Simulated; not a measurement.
# AlAu (Pm-3m): phonons and vibrational spectra

Wanted: vibrations and spectra of AlAu (Pm-3m); the cell is already relaxed. After the zone centre comes a 4×4×4 q mesh on a 16×16×16 k mesh.

Method: DFT PBEsol, scalar-relativistic, plane waves, PAW; PAW set soft_1.

### 1. The starting structure

The structure is cubic, space group Pm-3m (No. 221). Conventional cell: a = 3.177 Å, b = 3.177 Å, c = 3.177 Å, α = 90.00°, β = 90.00°, γ = 90.00°. Nearest to Al lie 8 Au at 2.75 Å. Nearest to Au lie 8 Al at 2.75 Å. Farther neighbours are not listed.

### 2. Linear response at the zone centre

The cell comes from relaxations at this level that are not shown. The zone centre comes first: it holds the modes that light can see, as far as symmetry allows. No field response is asked, since the mesh shows no gap.

File input.yaml:

```yaml
crystal:
  lattice:
    - [3.1773803787, 0.0, 0.0]
    - [0.0, 3.1773803787, 0.0]
    - [0.0, 0.0, 3.1773803787]
  atoms:
    - { symbol: Al, position: [0.0, 0.0, 0.0] }
    - { symbol: Au, position: [0.5, 0.5, 0.5] }
kpoints:
  mp_grid: { grid: [16, 16, 16] }
hamiltonian:
  xc: pbesol
  pseudopotentials: { kind: paw, paw: { folder: soft_1 }, xc_functional: pbe }
scf:
  occupations: { method: methfessel_paxton, width: 0.2 }
output:
  eigenvalues: true
phonons:
  method: dfpt
```

The run is started by

```
> dft run input.yaml --threads 4 --pin off --max-ram 10240MiB --backend cpu --events-out ev --progress --plain --runs-dir out
```

Numbers of over 12 decimals in the logs are rounded to 6 here.

Output:

```text
Engine: dft, x86_64-unknown-linux-gnu
Pseudopotentials: kind: paw
Pseudopotential: Al, paw, valence charge 3, recommended cutoff 420 eV (normal), soft_1/Al.paw
Pseudopotential: Au, paw, valence charge 19, recommended cutoff 420 eV (normal), soft_1/Au.paw
Functional definition: PBEsol
  exchange = pbesol_x
  correlation = pbesol_c
Crystal: 2 atoms, lattice volume = 32.078 Å³
Basis set: ecut = 420 eV, 619 PW (Γ), exchange–correlation on 48×48×48 points (8 copies of the dense FFT grid, shifted against one another)
Bands: 15, of which v1, the nominal top of the filled ones, is band 11 counted from 1 (10 counted from 0)
Symmetry: 48 space group operations
k-points: 405 of 4096 (irreducible under 8 space group operations, time reversal used)
Non-local potential: Al, projectors of the file, l = 0: 2, l = 1: 2, l = 2: 1
Non-local potential: Au, projectors of the file, l = 0: 3, l = 1: 2, l = 2: 2, l = 3: 1
PAW form: soft (Blöchl's): semilocal exchange-correlation on the pseudo side does not see the compensation charge
PAW frozen core: Al, regenerated for the run's functional, and the local potential with it (the file was generated under x = pbe(κ = 0.804, μ = 0.219515), c = pbe(β = 0.066725))
PAW frozen core: Au, regenerated for the run's functional, and the local potential with it (the file was generated under x = pbe(κ = 0.804, μ = 0.219515), c = pbe(β = 0.066725))
PAW one-centre angular grid: Al, 110 points (default); XC on 64 Gauss nodes
PAW one-centre angular grid: Au, 590 points (default); XC on 64 Gauss nodes
Initial density: superposition of atomic densities (chi_scale 0.1, normalization cell, long waves kept (reshape's long-wave potential 0.00 eV rms))
Initial wavefunctions: pseudopotential atomic-orbital guess
Functional: x = pbesol(κ = 0.804, μ = 0.123457), c = pbesol(β = 0.046)
SCF iter   1: F=—  HF=-13535.312845 eV  |F-HF|=—  |Δ(HF+E_count)|=         —  Δρ=1.12e-1  dr2=5.37e0  ethr=3.10e-3  ⟨swp⟩=4.1  Hψ=27448  notcnv=0
preconditioner: auto → none  [metal: Δε(μ)=0.009 eV  Ē_g=9.459 eV  σ=0.200 eV  W_gap=0.04  n_scr=6 (ndim 8)  ℏωp=24.5 eV  f_vac=0.000  D(μ)=0.86/eV (n_scr^D=6)  sad-step TF]
SCF iter   2: F=—  HF=-13534.481661 eV  |F-HF|=—  |Δ(HF+E_count)|=   8.31e-1  S|Δr|=    0.00e0  Δρ=6.62e-2  dr2=1.99e0  ethr=3.10e-3  ⟨swp⟩=2.8  Hψ=13019  notcnv=0  defer=9
SCF iter   3: F=—  HF=-13533.964071 eV  |F-HF|=—  |Δ(HF+E_count)|=   5.18e-1  S|Δr|=    0.00e0  Δρ=6.30e-3  dr2=2.08e-2  ethr=3.10e-3  ⟨swp⟩=2.1  Hψ=10510  notcnv=0  defer=9
SCF iter   4: F=—  HF=-13533.959179 eV  |F-HF|=—  |Δ(HF+E_count)|=   4.89e-3  S|Δr|=    0.00e0  Δρ=1.20e-3  dr2=5.00e-4  ethr=9.46e-5  ⟨swp⟩=2.1  Hψ=11519  notcnv=0  defer=9
SCF iter   5: F=—  HF=-13533.959066 eV  |F-HF|=—  |Δ(HF+E_count)|=   1.13e-4  S|Δr|=    0.00e0  Δρ=2.11e-4  dr2=1.81e-5  ethr=2.27e-6  ⟨swp⟩=2.4  Hψ=8533  notcnv=0  defer=9
SCF iter   6: F=—  HF=-13533.959062 eV  |F-HF|=—  |Δ(HF+E_count)|=   3.79e-6  S|Δr|=    0.00e0  Δρ=1.07e-5  dr2=6.09e-8  ethr=8.23e-8  ⟨swp⟩=2.2  Hψ=8598  notcnv=0  defer=9
SCF iter   7: F=—  HF=-13533.959062 eV  |F-HF|=—  |Δ(HF+E_count)|=   3.48e-7  S|Δr|=    0.00e0  Δρ=8.93e-7  dr2=1.34e-10  ethr=2.77e-10  ⟨swp⟩=2.1  Hψ=8932  notcnv=0  defer=9
SCF iter   8: F=-13533.959062 eV  HF=-13533.959062 eV  |F-HF|=1.82e-11  |Δ(HF+E_count)|=  5.64e-11  S|Δr|=    0.00e0  Δρ=1.57e-7  dr2=9.24e-12  ethr=1.00e-12  ⟨swp⟩=6.3  Hψ=28492  notcnv=0
the search or the solves at the SCF's close seem to have found levels that the self-consistency loop had missed (the run counts 2). By its estimate they hold under 1e-12 electrons; where the run keeps them, the occupations were computed again with them
SCF 1 converged in 8 iterations: F = -13533.959062 eV  dr2 = 9.24e-12
  greatest PAW one-centre occupation: 1.000 electrons in one spin orbital (limit 2), on the Au atom at site 1 (counted from 0), in its partial waves of l = 0
DFPT response loops at Γ: preconditioner auto → Kerker (q_TF=auto, 2.562 Å⁻¹) (partly filled bands, converged f_vac=0.000); β = 1.00, the filter's whole step (`scf.mixing.beta` (0.50) is not read by the response loops under this deck's `scf.mixing.preconditioner`; to damp them name `kerker` or `kerker_dos`, under which they read `scf.mixing.beta`, and type it under 1.00, their step now; both keys bind the ground state too); Broyden in place of MSR1
SCF converged after 8 iterations
Stability not checked: this state was not tested for a lower state beside it, because cold or Methfessel-Paxton smearing, or corrected tetrahedra, fill the levels in a way that the test cannot read (fill_not_monotonic; see scf.lower_state_search)
Free energy (F): -13533.959062 eV
Harris-Foulkes:  -13533.959062 eV  (|F-HF|=1.82e-11)
Internal energy: -13533.958621 eV  (E = F + TS)
E sigma→0 (E₀):  -13533.958952 eV
Entropy (-TS):   -0.000441 eV (-0.221 meV/atom)
Fermi energy:    15.997068 eV
--- Per-component energies (eV) ---
  E_band       = -291.930362
  E_kinetic    = 601.460001
  E_local      = -2409.630157  (includes V_loc(G=0)·N_el)
  E_nonlocal   = 108.376199
  E_hartree    = 1050.123706
  E_xc         = -253.020458
  E_vxc        = -292.482957  (∫ρ·V_xc dr)
  E_paw        = -10045.635442  (= ΣΔE_a)
  E_vpaw       = -399.902275  (= ΣTr[D̂ρ^β])
  E_aug_tail   = 0.001591  (compensation charges beyond the density's cutoff)
  E_ewald      = -2585.962729
  E_core_change = 0.328666  (= ΣΔE_core)
  E_smearing   = -0.000441  (= −TS)
  E_closure    = 0.000000  (closes the sum)
  Σ components = -13533.959062   (vs F -13533.959062, Δ=0.00e0)
--- Band table (eV; the first three rows and the last of 405) ---
  k-point 0: bands = [... 7 lower, 11.0934, 11.0934, 11.0934, 18.7742, 18.7742, 18.7742, 23.0628, 23.3926]
  k-point 1: bands = [... 7 lower, 11.0496, 11.0496, 11.0980, 18.2425, 18.8788, 18.8788, 23.2120, 23.3161]
  k-point 2: bands = [... 7 lower, 10.9292, 10.9292, 11.1113, 17.1279, 19.1817, 19.1817, 23.1020, 23.3282]
  k-point 404: bands = [... 7 lower, 12.0463, 12.0463, 15.6239, 16.7183, 16.7183, 16.7183, 18.2421, 19.6988]
--- Phonons (Γ-DFPT): 2 representative perturbations + reference, on 405 of 4096 k-points (Σ response iterations 7) ---
  k mesh reduced under 8 symmetry operations, with k and −k counted as one. Each operation leaves every solved perturbation unchanged. A smaller set is not used because it would not reduce the number of displacements times k-points to solve
  ASR residual: 1.215e-4 → 0.000e0 eV/Å²; symmetrization residual: 7.672e-7 eV/Å²
  ASR residual per site (eV/Å²): 8.47e-6 1.22e-4
  Γ frequencies (cm⁻¹): 0.00 0.00 0.00 158.15 158.15 158.15
  non-analytic LO–TO correction: not included (Born effective charges unavailable; polar crystals: no LO–TO splitting at Γ)
```

It took 7.3 s on 4 threads of Intel Xeon 6975P-C (Granite Rapids), shared host; peak memory 0.82 GiB.

In the SCF lines HF is the Harris–Foulkes energy and dr2 the Hartree energy of the density residual, in eV; the loop may stop once dr2 is under the threshold and the program's other checks hold. Hψ counts applications of the Hamiltonian.

This step gave:

- volume per atom: 16.04 Å³
- gap on the k-mesh: 0 eV
- sum-rule residual before enforcement: 1.22e-4 eV/Å²
- point group: m-3m
- highest optical mode at the zone centre (no LO-TO term): 158.2 cm⁻¹
- lowest optical zone-centre mode: 158.2 cm⁻¹

Patterns of degenerate modes are one choice out of their space. Modes at Γ, with each element's share of the kinetic energy:

```csv
mode,frequency (cm⁻¹),symmetry,Al %,Au %
1,0.0,acoustic,12,88
2,0.0,acoustic,12,88
3,0.0,acoustic,12,88
4,158.2,T1u,88,12
5,158.2,T1u,88,12
6,158.2,T1u,88,12
```

Displacements in mode 5 (158.2 cm⁻¹), the largest set to 1:
```
Al1  0.00  0.00  1.00
Au2  0.00  0.00 -0.14
```

Before it was imposed, the acoustic sum rule was missed by 1.2e-4 eV/Å². Small misses are needed for a sound result but don't prove that mesh and cutoff are converged. The lowest optical mode is real, 158 cm⁻¹.

### 3. The dispersion

Stability and thermal properties need the whole zone. Linear response on a 4×4×4 q mesh gives force constants as far as a supercell of that size would.

input.yaml, as its differences from that of step 2:

```diff
@@ -19 +19,8 @@
   method: dfpt
+  qmesh: [4, 4, 4]
+  temperatures: { t_max: 1000, t_step: 50 }
+  qpath:
+    path:
+      - [[0.0, 0.0, 0.0], [0.0, 0.5, 0.0], [0.5, 0.5, 0.0], [0.0, 0.0, 0.0], [0.5, 0.5, 0.5], [0.0, 0.5, 0.0]]
+      - [[0.5, 0.5, 0.5], [0.5, 0.5, 0.0]]
+    npoints: 10
```

Output:

```text
[...]
Crystal: 2 atoms, lattice volume = 32.078 Å³
Basis set: ecut = 420 eV, 619 PW (Γ), exchange–correlation on 48×48×48 points (8 copies of the dense FFT grid, shifted against one another)
Bands: 15, of which v1, the nominal top of the filled ones, is band 11 counted from 1 (10 counted from 0)
[... 1 set-up line as in the run before ...]
k-points: 165 of 4096
[...]
SCF iter   1: F=—  HF=-13535.312844 eV  |F-HF|=—  |Δ(HF+E_count)|=         —  Δρ=1.12e-1  dr2=5.38e0  ethr=3.10e-3  ⟨swp⟩=4.1  Hψ=11231  notcnv=0
[...]
SCF iter   8: F=-13533.959062 eV  HF=-13533.959062 eV  |F-HF|=3.64e-12  |Δ(HF+E_count)|=  6.37e-11  S|Δr|=    0.00e0  Δρ=1.57e-7  dr2=9.30e-12  ethr=1.00e-12  ⟨swp⟩=6.3  Hψ=11643  notcnv=0
[...]
SCF 1 converged in 8 iterations: F = -13533.959062 eV  dr2 = 9.30e-12
[...]
iter 1 solved again at ethr=2.50e-9 eV; its pass at ethr=3.10e-3 eV (dr2=5.51e-7 eV) is discarded
[...]
SCF iter   2: F=-13533.959062 eV  HF=-13533.959062 eV  |F-HF|=3.64e-12  |Δ(HF+E_count)|=   6.72e-8  S|Δr|=    0.00e0  Δρ=1.38e-7  dr2=5.05e-12  ethr=1.00e-12  ⟨swp⟩=2.6  Hψ=9888  notcnv=0
SCF 2 converged in 2 iterations: F = -13533.959062 eV  dr2 = 5.05e-12
phonons: the bands overlap, so this run is a metal and interpolates without the dipole-dipole term. If the crystal is really an insulator or semiconductor, its LO-TO splitting is missing
NSCF: frozen V_eff on 165 k-points
[...]
DFPT response loops at q = (0, 0, 0) (fractional): preconditioner auto → Kerker (q_TF=auto, 2.562 Å⁻¹) (partly filled bands, converged f_vac=0.000); β = 1.00, the filter's whole step (`scf.mixing.beta` (0.50) is not read by the response loops under this deck's `scf.mixing.preconditioner`; to damp them name `kerker` or `kerker_dos`, under which they read `scf.mixing.beta`, and type it under 1.00, their step now; both keys bind the ground state too); Broyden in place of MSR1
[...]
SCF converged after 8 iterations
[...]
Free energy (F): -13533.959062 eV
[...]
Internal energy: -13533.958621 eV  (E = F + TS)
E sigma→0 (E₀):  -13533.958952 eV
Entropy (-TS):   -0.000441 eV (-0.221 meV/atom)
Fermi energy:    15.997068 eV
[...]
--- Band table (eV; the first three rows and the last of 165) ---
  k-point 0: bands = [... 7 lower, 11.0934, 11.0934, 11.0934, 18.7742, 18.7742, 18.7742, 23.0628, 23.3926]
  k-point 1: bands = [... 7 lower, 11.0496, 11.0496, 11.0980, 18.2425, 18.8788, 18.8788, 23.2120, 23.3161]
  k-point 2: bands = [... 7 lower, 10.9292, 10.9292, 11.1113, 17.1279, 19.1817, 19.1817, 23.1020, 23.3282]
  k-point 164: bands = [... 7 lower, 12.0463, 12.0463, 15.6239, 16.7183, 16.7183, 16.7183, 18.2421, 19.6988]
--- Phonons (Γ-DFPT): 2 representative perturbations + reference (Σ response iterations 7) ---
  ASR residual: 1.262e-4 → 0.000e0 eV/Å²; symmetrization residual: 6.966e-8 eV/Å²
  ASR residual per site (eV/Å²): 8.37e-6 1.26e-4
  Γ frequencies (cm⁻¹): 0.00 0.00 0.00 158.15 158.15 158.15
--- Phonons (arbitrary-q DFPT): 10 irreducible q on the 4×4×4 mesh ---
  q = [0.0000, 0.0000, 0.0000] (star 1, of the zone-centre solve; hermiticity 6.38e-8, symmetrization 2.22e-12): -0.00 -0.00 0.00 158.15 158.15 158.15
  q = [0.0000, 0.0000, 0.2500] (star 6, 4 solved perturbations in 4032 linear systems a pass and spin channel, the states on 1296 of 4096 k-point pairs; hermiticity 5.69e-7, symmetrization 3.31e-14): 22.70 22.70 64.93 170.86 170.86 224.96
[...]
q = [0.0000, 0.2500, -0.5000] (star 12, 6 solved perturbations on 1296 of 4096 k-point pairs; hermiticity 6.96e-7, symmetrization 5.01e-14): 20.17 49.13 49.29 172.48 212.06 256.53
[...]
sum rule: each row above includes the acoustic sum rule's correction from the zone centre's row sums; it moved no ω² by more than (0.42 cm⁻¹)²
  mesh force constants: q→R imaginary residual 4.58e-18; ASR residual 1.262e-4 → 0.000e0 eV/Å²; symmetrization residual 1.776e-15 eV/Å²
  interpolated dispersion: 62 rows × 6 modes
  density of states and harmonic sums: on the 20×20×20 q-mesh, interpolated from the force constants of a 4×4×4 supercell (no non-analytic term)
  largest difference from the sums on the solved wave vectors: F 6.14e-2 eV, S 7.42e-5 and C_V 1.34e-5 eV/K
  zero-point energy: 0.045748 eV/cell   skipped modes (ω ≤ 0): 86, of them read as no rigid motion or as one in doubt: 83 (2.259e-1 modes/cell left out, lowest -42.52 cm⁻¹)   left out of the sums: 3.77e-2 of the cell's modes: C_V's classical limit lies that fraction below 3 k_B per atom; for a crystal, a wire or a layer, F and S can be off by more, and a phonons.interpolated_qmesh denser along its periods is the remedy for the sampling
```

Run time: 3.6 min. Hardware: 4 threads; peak memory 2.5 GiB; 14 min of CPU time.

This step gave:

```yaml
sum_rule_residual_before_enforcement: 1.26e-4 eV/Å²
lowest_frequency_on_the_path: -42.52 cm⁻¹
highest_frequency_on_the_path_or_at_a_solved_wavevector: 283.2 cm⁻¹
lowest_mode_on_the_q_mesh_acoustic_modes_at_gamma_apart: -42.52 cm⁻¹
```

Frequencies (cm⁻¹) solved at each irreducible wavevector; negative means imaginary. Frequencies by wavevector, by row:

```csv
q in reciprocal lattice units,star,mode 1,mode 2,mode 3,mode 4,mode 5,mode 6
0 0 0,1,0,0,0,158.2,158.2,158.2
0 0 0.25,6,22.7,22.7,64.9,170.9,170.9,225
0 0 -0.5,3,30.9,30.9,79.7,178.6,178.6,283.2
0 0.25 0.25,12,-10.8,26,68.6,172.9,201.2,240.2
0 0.25 -0.5,12,20.2,49.1,49.3,172.5,212.1,256.5
0 -0.5 -0.5,3,-42.5,-42.5,-23.1,163.8,234.7,234.7
0.25 0.25 0.25,8,39.4,39.4,49,200.4,200.4,230.8
0.25 0.25 -0.5,12,32.5,34.8,54.6,200.8,207.1,237.9
0.25 -0.5 -0.5,6,36.6,36.6,58.3,197.3,226.9,226.9
-0.5 -0.5 -0.5,1,69.4,69.4,69.4,219.9,219.9,219.9
```

Interpolated from a 4×4×4 q mesh. Phonon branches along the path, in cm⁻¹:

```csv
point,branch 1,branch 2,branch 3,branch 4,branch 5,branch 6
Γ,0,0,0,158,158,158
halfway,23,23,65,171,171,225
X,31,31,80,178,178,283
halfway,20,49,49,172,212,256
M,-42,-42,-23,164,235,235
halfway,-11,26,69,173,201,240
Γ,0,0,0,158,158,158
halfway,39,39,49,200,200,231
R,69,69,69,220,220,220
halfway,32,35,55,201,207,238
X,31,31,80,178,178,283
jump to R,69,69,69,220,220,220
halfway,37,37,58,197,227,227
M,-42,-42,-23,164,235,235
```

The phonon branches as a text plot (rows in cm⁻¹):

```
    276 |      ****                                    ***
    263 |     *    *                                  *
    249 |    *      **    ***                        *
    236 |             ****   *          *          **         ***
    222 |   *       **   **   *        * **********       ****
    209 |          *       **  *     **  ***      ***      **
    195 |         *          **     *  **           ***      *
    181 |  *  *****            **    **                ***    *
    168 |*****     *************** **                          **
    154 |**                      ***
    141 |
    127 |
    114 |
    100 |
     86 |       *                                        *
     73 |    *** **        ***               *****     ** **
     59 |   *      *      *   **     ***   ***   **** *    ***
     46 |  *      ***           *   *   *****     *  ***    *
     32 | *   ***** **   *   *   * *   *           *******   **
     19 |* ***     **     *** ***    **                        *
      5 |**          *           ** *
     -9 |            *   * **** ** *
    -22 |             *** *    *                              * *
    -36 |             ****                                     **
         Γ      X      M          Γ            R        X|R     M
```

Tetrahedra on a 20×20×20 mesh, mean over bins of 5 cm-1. Interpolated from a 4×4×4 q mesh. The phonon density of states by wavenumber; read off at these points:

wavenumber (cm⁻¹), phonon density of states (1/cm⁻¹/cell) and a bar:
```
      -42     0.0003 
      -32     0.0039 ##
      -22     0.0050 ##
       -8     0.0082 ###
        2     0.0095 ####
       12     0.0164 #######
       22     0.0438 ##################
       28     0.0737 ##############################
       38     0.0555 #######################
       48     0.0324 #############
       52     0.0472 ###################
       58     0.0419 #################
       68     0.0322 #############
       82     0.0000 
       92     0.0000 
      102     0.0000 
      112     0.0000 
      128     0.0000 
      138     0.0000 
      148     0.0000 
      158     0.0005 
      172     0.0424 #################
      178     0.0565 #######################
      182     0.0399 ################
      192     0.0311 #############
      202     0.0287 ############
      218     0.0320 #############
      222     0.0349 ##############
      228     0.0331 #############
      238     0.0309 #############
      248     0.0214 #########
      262     0.0076 ###
      272     0.0041 ##
      282     0.0005
```

Phonopy on the run's constants, 17x17x17 mesh, Gaussian sigma 2.5 cm-1. Interpolated from a 4×4×4 q mesh. The partial phonon density of states by wavenumber; read off at these points; values in 1/cm⁻¹/cell:

```csv
wavenumber (cm⁻¹),Al,Au
-50.0,0,0
-40.0,2.3e-4,0.00168
-30.0,3.9e-4,0.00296
-20.0,4.9e-4,0.00502
-10.0,0.00114,0.0101
0.0,2.1e-4,0.00243
10.0,0.00104,0.0113
20.0,0.00238,0.0331
30.0,0.00325,0.0707
40.0,0.00197,0.0411
50.0,0.00126,0.0360
60.0,9.5e-4,0.0395
70.0,3.7e-4,0.0192
80.0,2.2e-5,0.00163
90.0,0,0
100.0,0,0
110.0,0,0
120.0,0,0
130.0,0,0
140.0,0,0
150.0,0,0
160.0,0.00287,3.1e-4
170.0,0.0282,0.00103
176.6,0.0520,0.00142
180.0,0.0457,0.00145
190.0,0.0310,0.00151
196.5,0.0317,0.00189
200.0,0.0265,0.00159
205.4,0.0298,0.00205
210.0,0.0255,0.00187
220.0,0.0320,0.00213
225.3,0.0331,0.00241
230.0,0.0319,0.00224
240.0,0.0300,0.00128
250.0,0.0147,4.4e-4
260.0,0.00928,1.4e-4
270.0,0.00494,3.9e-5
280.0,0.00175,3.2e-6
290.0,0,0
```

Second derivatives of the energy by pair, one row for each kind of neighbour of each atom listed. Each entry sums the pair over the periodic images of the supercell that the q mesh stands for, and in a polar crystal it holds the long-range dipole part too. Force constants by pair, by row:

```csv
atom,neighbour,distance (Å),third of the trace (eV/Å²),along the pair's line (eV/Å²)
Al1,itself,0,4.21,–
Al1,Au,2.752,-0.3079,-1.467
Al1,Al,3.177,-0.1121,-0.6605
Al1,Al,4.493,-0.0594,-0.2351
Al1,Au,5.269,0.0157,0.0418
Al1,Al,5.503,-0.0735,-0.2207
Al1,Al,6.355,-0.0028,-0.0354
Al1,Au,6.925,-0.0044,-0.0226
Al1,Al,7.105,-0.0078,0.0019
Au2,itself,0,2.717,–
Au2,Al,2.752,-0.3079,-1.467
Au2,Au,3.177,-0.1128,-0.7817
Au2,Au,4.493,0.0218,0.0396
Au2,Al,5.269,0.0157,0.0418
Au2,Au,5.503,-5.00e-4,0.0292
Au2,Au,6.355,-0.0892,-0.3109
Au2,Al,6.925,-0.0044,-0.0226
Au2,Au,7.105,-0.0124,9.00e-4
```

Symmetry leaves 10 wavevectors to solve. The lowest mode among them, the acoustic zeros apart, lies at q = (0, -0.5, -0.5) and is imaginary, 42.5i cm⁻¹, so the energy falls along it.

### 4. What came out

```yaml
space_group_within_0p01_a: Pm-3m
volume_per_atom: 16.0 Å³
electronic_character: no gap on this mesh
highest_optical_mode_at_the_zone_centre_no_lo_to_term: 158 cm⁻¹
lowest_optical_zone_centre_mode: 158 cm⁻¹
lowest_mode_on_the_q_mesh_acoustic_modes_at_gamma_apart: -42.5 cm⁻¹
highest_frequency_on_the_path_or_at_a_solved_wavevector: 283 cm⁻¹
imaginary_modes_on_the_4x4x4_q_mesh: yes
```

In words: Modes are clearly imaginary (beyond 10i cm⁻¹) at 2 of the 10 irreducible wavevectors, most at q = (0, -0.5, -0.5) (42.5i cm⁻¹), so this structure is not a minimum of the energy. The optical modes at Γ form one degenerate level at 158 cm⁻¹. The highest mode in this list at Γ, 158.2 cm⁻¹, is mostly motion of Al (88 % of the kinetic energy). With no gap, or one that is small against the smearing, the frequencies hang on the k mesh and the smearing, most of all near Kohn anomalies. Spin-orbit coupling is left out, which can matter for the heavy elements here. The PAW files were made for PBE and serve the other functionals too. These are harmonic frequencies at zero temperature: anharmonic shifts, linewidths and thermal expansion are left out.

[Logs are printed without paths, hosts, clocks, repeated set-up lines and the standing remarks that a program may print on its own settings, such as how far it seeks lower states.]

[Hosts, paths, dates, database ids (printed as entryN), source tags and the programs' standing remarks are cut or masked in the printed files.]
